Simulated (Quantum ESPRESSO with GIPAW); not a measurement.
# 181Ta: structure against shift in 9 solids

All values are calculated: GIPAW with PBEsol, plane-wave PAW files from pslibrary 1.0.0 recipes, without spin-orbit coupling and without the macroscopic shape term, which differs by a few ppm between crystals (Quantum ESPRESSO with GIPAW, a patched development version). 

Some cells are computed entries of the Materials Project and may be hypothetical forms.

One Ta site from each crystal (a cation's neighbours lie within 1.2 to 1.3 times its shortest bond, with room for larger anions, an anion's are the cations that count it, and covalent partners count by their radii):

```
crystal  space group  surroundings  neighbours  mean bond (Å)  σ_iso (ppm)  span (ppm)
  Ta2O5         C2/c          TaO6           6          1.993         3236         448
  Ta2O5         Pbam          TaO5           5          1.914         3208        1192
 LiTaO3       P4/mbm          TaO6           6          1.980         3114           1
  KTaO3        Pm-3m          TaO6           6          1.994         3017           0
 LiTaO3          R3c          TaO6           6          1.984         3013          95
 LiTaO3         Cmcm          TaO5           5          1.940         2897        3023
 LiTaO3         Pnma          TaO6           6          2.002         2856        1354
```

Ranges by kind of site: O5: 2897 to 3208 ppm (2 sites); O6: 2856 to 3236 ppm (5 sites).

**Question.** Estimate the values for two more sites:

```
crystal  space group  surroundings  neighbours  mean bond (Å)
  Ta2O5       I4/mmm          TaO5           5          1.932
  Ta2O5           P1          TaO5           5          1.919
```

Calculated:

```
crystal  space group  surroundings  neighbours  mean bond (Å)  σ_iso (ppm)  span (ppm)
  Ta2O5       I4/mmm          TaO5           5          1.932         3120         553
  Ta2O5           P1          TaO5           5          1.919         2974         827
```

Ta2O5 (I4/mmm) lies inside the range of the 2 listed sites of the same kind. Ta2O5 (P1) lies inside the range of the 2 listed sites of the same kind.

Wall times in the study that this comes from, which may hold more runs than are used here (PBEsol, cutoff 55 Ry), on shared hosts:

| program | run | formula | atoms | k-mesh | hardware | runs | wall time |
| --- | --- | --- | --- | --- | --- | --- | --- |
| Quantum ESPRESSO's pw.x | SCF | Ta2O5; LiTaO3; KTaO3 | 5 to 14 | 4×4×4 to 7×7×7 | 4 MPI ranks of Arm Neoverse V1 | 5 | 78 s to 11 min each |
| Quantum ESPRESSO's gipaw.x | NMR shieldings | Ta2O5; LiTaO3; KTaO3 | 5 to 14 | 4×4×4 to 7×7×7 | 4 MPI ranks of Arm Neoverse V1 | 5 | 3.6 to 54 min each |
| Quantum ESPRESSO's pw.x | SCF | LiTaO3 | 10 | 5×5×5 | 4 MPI ranks of Arm Neoverse V2 | 1 | 2.8 min |
| Quantum ESPRESSO's gipaw.x | NMR shieldings | LiTaO3 | 10 | 5×5×5 | 4 MPI ranks of Arm Neoverse V2 | 1 | 17 min |
| Quantum ESPRESSO's pw.x | SCF | LiTaO3 | 20 | 4×3×5 | 4 MPI ranks of Arm Neoverse N1 | 1 | 16 min |
| Quantum ESPRESSO's gipaw.x | NMR shieldings | LiTaO3 | 20 | 4×3×5 | 4 MPI ranks of Arm Neoverse N1 | 1 | 84 min |
| Quantum ESPRESSO's pw.x | SCF | Ta2O5 | 7 | 7×6×3 | 8 MPI ranks of Arm Neoverse V2 | 1 | 1.9 min |
| Quantum ESPRESSO's gipaw.x | NMR shieldings | Ta2O5 | 7 | 7×6×3 | 8 MPI ranks of Arm Neoverse V2 | 1 | 15 min |
| Quantum ESPRESSO's pw.x | SCF | LiTaO3 | 10 | 5×5×7 | 4 MPI ranks of AMD EPYC 9R45 (Zen 5) | 1 | 83 s |
| Quantum ESPRESSO's gipaw.x | NMR shieldings | LiTaO3 | 10 | 5×5×7 | 4 MPI ranks of AMD EPYC 9R45 (Zen 5) | 1 | 8.7 min |

Each time is that of one step. Some steps read the files of earlier runs, which need not all be listed here.

[Logs are printed without paths, hosts, clocks, repeated set-up lines and the standing remarks that a program may print on its own settings, such as how far it seeks lower states.]

[Hosts, paths, dates, database ids (printed as entryN), source tags and the programs' standing remarks are cut or masked in the printed files.]

[This study's Quantum ESPRESSO runs used a patched development version (8.0dev).]
